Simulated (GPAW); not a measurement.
# Li K ELNES/XANES of Li on a Na site in NaTaO3 from DFT

What would an atomic-resolution core-loss or X-ray measurement see at and around this defect? System: Li on a Na site in NaTaO3.

Program: GPAW 26.7.0. Level of theory: X-ray absorption from dipole matrix elements to empty bands, plane-wave PAW PBE, without spin-orbit coupling. Results are calculated unless marked as measured.

**1. Set-up**

The cell holds 20 atoms: 4 Ta, 1 Li, 3 Na and 12 O. Cell: a = 6.803 Å, b = 6.803 Å, c = 6.803 Å, α = 109.3°, β = 70.5°, γ = 70.5°. It derives from NaTaO3. Li on a Na site, neutral, in a 20-site supercell of NaTaO3.

Structure file:

```xyz
20
Lattice="5.5503 0.0000 3.9335 0.0000 5.5503 3.9335 0.0000 -5.5503 3.9335" Properties=species:S:1:pos:R:3 pbc="T T T"
Ta    2.7752   -2.7752    3.9335
Ta    2.7752    2.7752    3.9335
Ta    0.0000    0.0000    0.0000
Ta    0.0000    0.0000    3.9335
Li    2.8065   -0.0038    9.8484
Na    2.7752    0.0000    5.9002
Na    0.0000    2.7752    1.9667
Na    0.0000   -2.7752    1.9667
O     4.2703    4.0125    7.8544
O     4.2965   -1.5213    7.8670
O     4.0251    1.2645    7.8406
O     4.0407    1.2403    3.9176
O     1.2335   -4.0407    3.9194
O     1.2538    1.5213    3.9335
O     1.5259   -1.2350    3.9473
O     1.5154   -1.2389    7.8710
O     2.7775   -2.7233    5.9097
O     2.7659    2.7683    5.8696
O     0.0192    0.0020    1.9909
O     0.0000    0.0000    5.9002
```

**2. Relaxation**

Bond lengths around the absorber set the edge shape, so the atoms are relaxed before any spectrum.

Input file relax.py:

```python
import numpy as np
from ase import Atoms
from ase.parallel import parprint, paropen
from gpaw import GPAW, PW, FermiDirac, Mixer, MixerDif, setup_paths
from ase.optimize import BFGS

atoms = Atoms('Ta4LiNa3O12',
    cell=[[5.5503, 0, 3.9335],
     [0, 5.5503, 3.9335],
     [0, -5.5503, 3.9335]],
    scaled_positions=[[0.5, 0, 0.5],
     [0.5, 0.5, 0],
     [0, 0, 0],
     [0, 0.5, 0.5],
     [0.505647, 0.998707, 0.999383],
     [0.5, 0.5, 0.5],
     [0, 0.5, 0],
     [0, 0, 0.5],
     [0.7693871, 0.9751707, 0.2522306],
     [0.7741, 0.4759, 0.75],
     [0.7252016, 0.747949, 0.5201257],
     [0.7280133, 0.2457018, 0.0222365],
     [0.2222386, 0.0230829, 0.7511041],
     [0.2259, 0.5241, 0.25],
     [0.2749242, 0.2530354, 0.4755409],
     [0.2730324, 0.7523865, 0.9756053],
     [0.5004193, 0.2556579, 0.7463234],
     [0.4983254, 0.7463192, 0.2475594],
     [0.0034673, 0.2515218, 0.2511529],
     [0, 0.75, 0.75]],
    pbc=True)
atoms.calc = GPAW(legacy_gpaw=True, mode=PW(450, force_complex_dtype=True), xc='PBE', setups={},
    kpts={'size': (3, 3, 3), 'gamma': True}, occupations=FermiDirac(0.08),
    charge=0, mixer=Mixer(0.1, 5, 50), maxiter=150,
    convergence={'density': 0.0001, 'eigenstates': 1e-6}, txt='relax.txt')
steps = []
opt = BFGS(atoms, logfile='-')
opt.attach(lambda: steps.append([atoms.get_potential_energy(), float(np.linalg.norm(atoms.get_forces(), axis=1).max())]))
done = opt.run(fmax=0.06, steps=35)
out = dict(done=bool(done), steps=steps, frac=atoms.get_scaled_positions().tolist())
import json
with paropen('out.json', 'w') as f:
    json.dump(out, f)
```

Run with:

```sh
> OMP_NUM_THREADS=1 mpirun -n 4 gpaw python relax.py
```

Numbers of over 12 decimals in the logs are rounded to 6 here.

Log:

```text
Input parameters:
  convergence: {density: 0.0001,
                eigenstates: 1e-06}
  kpts: {gamma: True,
         size: (3, 3, 3)}
  maxiter: 150
  mixer: {backend: pulay,
          beta: 0.1,
          method: separate,
          nmaxold: 5,
          weight: 50}
  mode: {ecut: 450.000000,
         force_complex_dtype: True,
         name: pw}
  occupations: {fixmagmom: False,
                name: fermi-dirac,
[...]
Forces in eV/Ang:
[...]
18 O     0.01434    0.00583   -0.01243
 19 O     0.02134    0.00414   -0.04814
Step     Time          Energy          fmax
BFGS:    0 02:41:42     -149.143567        0.849672
BFGS:    1 02:42:08     -149.185246        0.515507
BFGS:    2 02:42:33     -149.226106        0.311916
BFGS:    3 02:42:56     -149.240503        0.304885
[...]
BFGS:   29 02:53:32     -149.871702        0.103679
BFGS:   30 02:53:49     -149.872947        0.054619
[key lines of the parts left out:]
Converged after 5 iterations.
Dipole moment: (-4.161727, 0.819896, -1.721907) |e|*Ang
Free energy:   -149.872947
Fermi level: 5.28787
```

Run time: 13 min. Hardware: 4 MPI ranks of Intel Xeon Platinum 8488C (Sapphire Rapids), shared host; peak memory 0.39 GiB; 53 min of CPU time.

In 30 steps the energy fell by 729 meV (energies extrapolated to zero smearing) and the largest force to 0.055 eV/Å. Atom 15 (O; the text counts from 1, the script from 0) is among those that moved most, by 0.42 Å.

**3. Ground state of the crystal**

A plain self-consistent run shows whether there is a gap, which decides the set-up of the core-hole run.

Input file scf.py:

```python
import numpy as np
from ase import Atoms
from ase.parallel import parprint, paropen
from gpaw import GPAW, PW, FermiDirac, Mixer, MixerDif, setup_paths
from gpaw.test import gen
setup_paths.insert(0, '.')
gen('Li', name='nch1s', xcname='PBE', corehole=(1, 0, 0), write_xml=True)
from gpaw.mpi import world
world.barrier()

atoms = Atoms('Ta4LiNa3O12',
    cell=[[5.5503, 0, 3.9335],
     [0, 5.5503, 3.9335],
     [0, -5.5503, 3.9335]],
    scaled_positions=[[0.5039057, 0.9961724, 0.5036049],
     [0.5056511, 0.4920981, 0.997882],
     [0.00893, 0.9964645, 0.9993163],
     [0.0080401, 0.4930088, 0.495674],
     [0.521987, 0.0073491, 0.0159062],
     [0.5072675, 0.4937851, 0.4970007],
     [0.0015328, 0.4994993, 0.9994925],
     [0.0064279, 0.9946248, 0.4961305],
     [0.7891661, 0.9639628, 0.2543051],
     [0.7918777, 0.4485045, 0.7416521],
     [0.7006035, 0.7959104, 0.5883756],
     [0.6988084, 0.2062034, 0.0012905],
     [0.1997073, 0.0414562, 0.742348],
     [0.2010168, 0.5521009, 0.2545263],
     [0.2946417, 0.2063267, 0.4049898],
     [0.2917547, 0.7944562, 0.9967684],
     [0.4523101, 0.2973332, 0.7466244],
     [0.5363697, 0.7093274, 0.2504801],
     [0.9472753, 0.297432, 0.2525407],
     [0.0381438, 0.7099643, 0.7491986]],
    pbc=True)
atoms.calc = calc = GPAW(legacy_gpaw=True, mode=PW(450, force_complex_dtype=True), xc='PBE', setups={4: 'nch1s'},
    kpts={'size': (3, 3, 3), 'gamma': True}, occupations=FermiDirac(0.05),
    charge=0, mixer=Mixer(0.1, 5, 50), maxiter=150,
    convergence={'density': 0.0001, 'eigenstates': 1e-6}, txt='scf.txt')
energy = atoms.get_potential_energy() + calc.get_reference_energy()
ef = calc.get_fermi_level()
out = dict(energy=energy, fermi=ef, forces=atoms.get_forces().tolist())
parprint(f'all-electron energy {energy:.4f} eV, Fermi level {ef:.4f} eV')
ev = np.array([[calc.get_eigenvalues(k, s) for k in range(len(calc.get_ibz_k_points()))] for s in range(calc.get_number_of_spins())])
out['homo'], out['lumo'], out['counts'] = ev[ev < ef].max(), ev[ev > ef].min(), sorted(set((ev < ef).sum((0, 2)).tolist()))
out['filled'] = (ev[:, 0] < ef).sum(1).tolist()
import json
with paropen('out.json', 'w') as f:
    json.dump(out, f)
```

Run with:

```sh
> OMP_NUM_THREADS=1 mpirun -n 4 gpaw python scf.py
```

Log:

```text
Input parameters:
  convergence: {density: 0.0001,
                eigenstates: 1e-06}
  kpts: {gamma: True,
         size: (3, 3, 3)}
  maxiter: 150
  mixer: {backend: pulay,
          beta: 0.1,
          method: separate,
          nmaxold: 5,
          weight: 50}
  mode: {ecut: 450.000000,
         force_complex_dtype: True,
         name: pw}
  occupations: {fixmagmom: False,
                name: fermi-dirac,
                width: 0.05}
  setups: {4: nch1s}
  xc: PBE

Initialize ...

[... PAW data sets ...]

Reference energy: -1734638.612554  # eV

Spin-paired calculation

[... convergence settings ...]
Symmetries present (total): 1
  [... symmetry matrices ...]

27 k-points: 3 x 3 x 3 Monkhorst-Pack grid
14 k-points in the irreducible part of the Brillouin zone
       k-points in crystal coordinates                weights
   0:     0.00000000    0.00000000    0.00000000          1/27
   1:     0.00000000    0.00000000    0.33333333          2/27
   2:     0.00000000    0.33333333   -0.33333333          2/27
   3:     0.00000000    0.33333333    0.00000000          2/27
   4:     0.00000000    0.33333333    0.33333333          2/27
   5:     0.33333333   -0.33333333   -0.33333333          2/27
   6:     0.33333333   -0.33333333    0.00000000          2/27
   7:     0.33333333   -0.33333333    0.33333333          2/27
   8:     0.33333333    0.00000000   -0.33333333          2/27
   9:     0.33333333    0.00000000    0.00000000          2/27
          ...
  13:     0.33333333    0.33333333    0.33333333          2/27

Wave functions: Plane wave expansion
  Cutoff energy: 450.000 eV
  Number of coefficients (min, max): 5242, 5281
  Pulay-stress correction: 0.000000 eV/Ang^3 (de/decut=0.000000)
  Using FFTW library
  Wavefunction extrapolation:
    Improved wavefunction reuse through dual PAW basis

Occupation numbers: Fermi-Dirac:
  width: 0.0500  # eV

Eigensolver
   Davidson(niter=2)

Densities:
  Coarse grid: 35*35*35 grid
  Fine grid: 70*70*70 grid
  Total Charge: 0.000000

Density mixing:
  Method: separate
  Backend: pulay
  Linear mixing parameter: 0.1
  old densities: 5
  Width of damping distribution: 1.1
  Damping of long wavelength oscillations: 50

[... Hamiltonian set-up ...]
Number of atoms: 20
Number of atomic orbitals: 125
Number of bands in calculation: 92
Number of valence electrons: 146
Bands to converge: occupied

... initialized

Initializing position-dependent things.

Density initialized from atomic densities
Creating initial wave functions:
  92 bands from LCAO basis set

                       O
                  TaO
          Ta
           NaO    OO
               Ta
          O     Na     O
        Na   OO
          Ta        O
             O
          O      Li

Atomic positions and initial magnetic moments

Positions:
   0 Ta     2.796828    2.733897    7.881487    ( 0.0000,  0.0000,  0.0000)
   1 Ta     2.806515   -2.807252    7.849815    ( 0.0000,  0.0000,  0.0000)
   2 Ta     0.049564   -0.015828    7.885530    ( 0.0000,  0.0000,  0.0000)
   3 Ta     0.044625   -0.014793    3.920610    ( 0.0000,  0.0000,  0.0000)
   4 Li     2.897184   -0.047494    2.144711    ( 0.0000,  0.0000,  0.0000)
   5 Na     2.815487   -0.017848    5.892593    ( 0.0000,  0.0000,  0.0000)
   6 Na     0.008507   -2.775112    5.902314    ( 0.0000,  0.0000,  0.0000)
[...]
17 O      2.977013    2.546740    5.885213    ( 0.0000,  0.0000,  0.0000)
  18 O      5.257662    0.249160    5.889425    ( 0.0000,  0.0000,  0.0000)
  19 O      0.211710   -0.217762    5.889656    ( 0.0000,  0.0000,  0.0000)

Unit cell:
           periodic     x           y           z      points  spacing
  1. axis:    yes    5.550300    0.000000    3.933500    35     0.1586
  2. axis:    yes    0.000000    5.550300    3.933500    35     0.1588
  3. axis:    yes    0.000000   -5.550300    3.933500    35     0.1588

  Lengths:   6.802812   6.802812   6.802812
  Angles:  109.349566  70.467918  70.467918

Effective grid spacing dv^(1/3) = 0.1781

iter:   1  -170.111276
iter:   2  -159.263858   -0.82  -0.91
iter:   3  -149.834006   -0.08  -1.02
iter:   4  -150.223104   -1.50  -1.41
iter:   5  -149.941828   -1.67  -1.42
iter:   6  -150.012536   -1.36  -1.99
iter:   7  -149.925973   -2.59  -2.18
iter:   8  -149.903051   -3.65  -2.35
iter:   9  -149.953762c  -2.93  -2.43
iter:  10  -149.944448c  -3.78  -2.24
iter:  11  -149.885954c  -2.55  -2.27
iter:  12  -149.886437c  -3.07  -2.58
iter:  13  -149.885480c  -4.17  -2.75
iter:  14  -149.883349c  -4.07  -2.85
iter:  15  -149.883427c  -4.90  -3.33
iter:  16  -149.883375c  -5.78  -3.41
iter:  17  -149.883384c  -5.59  -3.53
iter:  18  -149.883408c  -6.08c -3.75
iter:  19  -149.883410c  -6.91c -4.00
iter:  20  -149.883408c  -6.83c -4.19c

Converged after 20 iterations.

Dipole moment: (-4.161145, 0.820357, -1.719985) |e|*Ang

Energy contributions relative to reference atoms: (reference = -1734638.612554)

Kinetic:        +62.437585
Potential:      -82.072239
External:        +0.000000
XC:            -130.028986
Entropy (-ST):   -0.000000
Local:           -0.219768
SIC:             +0.000000
--------------------------
Free energy:   -149.883408
Extrapolated:  -149.883408

Showing only first 2 kpts
 Kpt  Band  Eigenvalues  Occupancy
  0    71      3.77228    2.00000
  0    72      4.01901    2.00000
  0    73      6.41731    0.00000
  0    74      6.75924    0.00000

  1    71      3.67947    2.00000
  1    72      3.78472    2.00000
  1    73      7.32218    0.00000
  1    74      7.44009    0.00000

Fermi level: 5.28973

Gap: 2.320 eV
Transition (v -> c):
  (s=0, k=7, n=72, [0.33, -0.33, 0.33]) -> (s=0, k=0, n=73, [0.00, 0.00, 0.00])
Direct/indirect transitions are different
Direct gap: 2.398 eV
Transition at: (s=0, k=0, n=72, [0.00, 0.00, 0.00])

Forces in eV/Ang:
  0 Ta    0.02248   -0.01054    0.01541
  1 Ta   -0.03584    0.00451    0.01742
  2 Ta    0.01820   -0.01759    0.01020
  3 Ta   -0.00411   -0.00267    0.01265
  4 Li   -0.00795   -0.02487   -0.03478
  5 Na   -0.03108   -0.01336    0.01324
  6 Na   -0.00959    0.00460    0.00737
[...]
17 O     0.00701   -0.01918    0.00395
 18 O     0.01963    0.00227   -0.01187
 19 O     0.01484    0.00306   -0.04702
Scalar-relativistic atomic PBE calculation for Li (Lithium, Z=3)
Core hole in 1s state (1s occupation: 2.0)
300 radial gridpoints.
|------------------------------------------------|
|------------------------------------------------|
[... the atom generator's iteration count ...]

Energy contributions:
-------------------------
Kinetic:       +7.404214
XC:            -1.787076
Potential:    -13.069454
-------------------------
Total:         -7.452316

state      eigenvalue         ekin         rmax
-----------------------------------------------
1s^2.0 :    -1.905612     3.585908        0.361
2s^1.0 :    -0.105634     0.232398        3.134
2p^0.0 :    -0.040062     0.135543        3.841
-----------------------------------------------
(units: Bohr and Hartree)

Generating PAW setup
Kinetic energy of the core from tauc = 7.172750
Cutoffs:
rc(s)=2.000
rc(p)=2.000
rc(d)=2.000
rc(vbar)=1.800
rc(comp)=2.000
rc(nct)=2.000

Kinetic energy of the core states: 7.171816
Charge: 0.0
Core electrons: 2.0
Valence electrons: 1.0
Pseudo-core charge: 0.160290
Shape function alpha=2.500
Pseudo-electron charge 1.157039
state    eigenvalue         norm
--------------------------------
2s(1) :    -0.105634     0.996748
*s    :     0.894366
2p(0) :    -0.040062     0.995801
*p    :     0.959938
*d    :     0.000000
--------------------------------

Diagonalizing with gridspacing h=0.050

state   all-electron     PAW
-------------------------------
2s:      -0.105634    -0.105613
2p:      -0.040062    -0.039956
*d:                    0.026585
*f:                    0.060870
-------------------------------
all-electron energy -1734788.4960 eV, Fermi level 5.2897 eV
```

The job ended after 75 s (4 MPI ranks; peak memory 0.37 GiB; 4.9 min of CPU time).

The mesh shows a gap of 2.32 eV. The excited electron is kept all the same, which keeps the cell neutral.

**4. Reference energy of the cell**

The photon energy needs a difference of total energies, so the cell and mesh of the coming hole run are first run without a hole.

Changes to scf.py since step 3:

```diff
@@ -36,3 +36,3 @@
 atoms.calc = calc = GPAW(legacy_gpaw=True, mode=PW(450, force_complex_dtype=True), xc='PBE', setups={4: 'nch1s'},
-    kpts={'size': (3, 3, 3), 'gamma': True}, occupations=FermiDirac(0.05),
+    kpts={'size': (2, 2, 2), 'gamma': True}, occupations=FermiDirac(0.02),
     charge=0, mixer=Mixer(0.1, 5, 50), maxiter=150,
```

Log:

```text
Input parameters:
  convergence: {density: 0.0001,
                eigenstates: 1e-06}
  kpts: {gamma: True,
         size: (2, 2, 2)}
  maxiter: 150
  mixer: {backend: pulay,
          beta: 0.1,
          method: separate,
          nmaxold: 5,
          weight: 50}
  mode: {ecut: 450.000000,
         force_complex_dtype: True,
         name: pw}
  occupations: {fixmagmom: False,
                name: fermi-dirac,
[...]
2s(1) :    -0.105634     0.996748
*s    :     0.894366
2p(0) :    -0.040062     0.995801
*p    :     0.959938
*d    :     0.000000
--------------------------------

Diagonalizing with gridspacing h=0.050

state   all-electron     PAW
-------------------------------
2s:      -0.105634    -0.105613
2p:      -0.040062    -0.039956
*d:                    0.026585
*f:                    0.060870
-------------------------------
all-electron energy -1734788.4248 eV, Fermi level 4.7154 eV
[key lines of the parts left out:]
Converged after 21 iterations.
Dipole moment: (-4.160298, 0.819581, -1.719603) |e|*Ang
Free energy:   -149.812224
Fermi level: 4.71544
```

It took 46 s on 4 MPI ranks; peak memory 0.35 GiB.

Reference energy: -1734788.425 eV with the cores included.

[end of part 1 of 3]

[Banner, clock and machine lines of the logs are left out without a mark of their own.]

[Logs are printed without paths, hosts, clocks, repeated set-up lines and the standing remarks that a program may print on its own settings, such as how far it seeks lower states.]

[Hosts, paths, dates, database ids (printed as entryN), source tags and the programs' standing remarks are cut or masked in the printed files.]

[Lists of maxima count a maximum above −3 eV only where it reaches 4 % of the highest in the window and stands out from its surroundings by 2 % of it (1.5 % where it reaches 55 %); shoulders and weaker maxima are passed over, and of the rest the first, up to two pre-edge ones and the few strongest are named.]
